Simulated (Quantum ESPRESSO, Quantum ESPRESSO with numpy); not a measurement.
## MgO: |S| of electrons against n = N_ionised, fitted and tested on a withheld row

System: MgO, 1 Mg and 1 O in the cell, space group P-6m2. Cell as run: a = 2.909, b = 2.909, c = 2.657 Å, angles 90.0, 90.0, 120.0°, 2 atoms. From the study “MgO: polar coupling, polarons and model mobilities”.

Method: DFT PBEsol, scalar-relativistic, plane waves, PseudoDojo stringent norm-conserving pseudopotentials (Quantum ESPRESSO 7.5). Settings shared by all rows: cutoff 92 Ry, fixed occupations. The relaxation-time mobilities include in-scattering, computed again from the inputs after a first pass without it. The continuum model cannot tell whether a carrier traps itself on a few atoms, as holes do in many halides and oxides. Two models stand side by side: the polaron model dresses the carrier and counts polar modes alone, while the relaxation-time model keeps the bare mass and adds acoustic and impurity scattering, so their mobilities need not agree. Hellwarth's formula also reads low where kT is well under the phonon energy, by about 3kT/2ħω. These are closed-form models on parabolic, isotropic bands, good for trends.

Parabolic valleys; elastic rates added, polar scattering with in-scattering (Rode's ladder).

Computed values, one withheld:

```tsv
n = N_ionised (cm⁻³)	|S| of electrons (μV/K)
1.000e15	891
1.000e16	693
1.000e17	?
1.000e18	307
1.000e19	123
1.000e20	36
```

Q: Fit the rows given and predict the |S| of electrons at n = N_ionised = 1.000e17 cm⁻³.

**Law.** For a non-degenerate semiconductor the Seebeck coefficient moves by (k/e) ln 10 = 198 μV/K for each decade of carriers, a straight line in log10 n. Only rows with |S| over 200 μV/K (a picked bound, near the onset of degeneracy) and past any maximum of |S| are used. In symbols, S = c0 + c1 log10 n, with |S| of electrons in μV/K.

**Fit.** Least squares on 3 rows: the means are 16.3333 for log10 n and 630.333 for the value; the sums about the means are Sxx = 4.66667 and Sxy = -907.333. So c1 = Sxy/Sxx = -194.43 and c0 = 630.333 − c1 × 16.3333 = 3806.

```tsv
n = N_ionised (cm⁻³)	log10 n	computed	fit	computed − fit
1.000e15	15	891	889.5	1.5
1.000e16	16	693	695.1	-2.1
1.000e18	18	307	306.3	0.7
```

The slope is -194 μV/K a decade, 98 % of the non-degenerate 198.

**Prediction.** At n = N_ionised = 1.000e17 cm⁻³, log10 n = 17, so the law predicts 500.7 μV/K. The computed value is 498 μV/K, 2.7 below the prediction (0.5 % of it). The row lies between fitted rows, so this is an interpolation.

Measured cost of this study's runs, whether or not they are used above (PBEsol, MgO, 2 atoms, cutoff 92 Ry), on shared hosts:

| program | run | k-mesh | dense mesh | hardware | runs | wall time |
| --- | --- | --- | --- | --- | --- | --- |
| Quantum ESPRESSO's pw.x | SCF | 9×9×6 | – | 4 MPI ranks of Arm Neoverse V1 | 1 | 4.1 s |
| Quantum ESPRESSO's pw.x | cell relaxation | 9×9×8 | – | 4 MPI ranks of Arm Neoverse V1 | 1 | 23 s |
| Quantum ESPRESSO's pw.x | SCF | 9×9×8 | – | 4 MPI ranks of Arm Neoverse V1 | 1 | 5.7 s |
| Quantum ESPRESSO's pw.x | states at fixed density | 18×18×16 | 18×18×16 | 4 MPI ranks of Arm Neoverse V1 | 1 | 18 s |
| Quantum ESPRESSO's pw.x | bands at fixed density | – | – | 4 MPI ranks of Arm Neoverse V1 | 8 | 0.98 to 8.4 s each |
| Quantum ESPRESSO's pw.x | SCF | 6×6×6 | – | 4 MPI ranks of Arm Neoverse V1 | 4 | 2.8 to 3.1 s each |
| Quantum ESPRESSO's pw.x | relaxation of atoms | 6×6×6 | – | 4 MPI ranks of Arm Neoverse V1 | 2 | 4.4 to 8.9 s each |
| Quantum ESPRESSO's ph.x | phonons by linear response | 9×9×8 | – | 4 MPI ranks of Arm Neoverse V1 | 1 | 83 s |
| Quantum ESPRESSO's dynmat.x | zone-centre modes, IR and Raman | 9×9×8 | – | 1 thread of Arm Neoverse V1 | 3 | 0.45 to 0.46 s each |

Each time is that of one step. Some steps read the files of earlier runs, which need not all be listed here.

[Launcher and loader lines and one remark on files are left out of these logs.]

[Logs are printed without paths, hosts, clocks, repeated set-up lines and the standing remarks that a program may print on its own settings, such as how far it seeks lower states.]

[Hosts, paths, dates, database ids (printed as entryN), source tags and the programs' standing remarks are cut or masked in the printed files.]
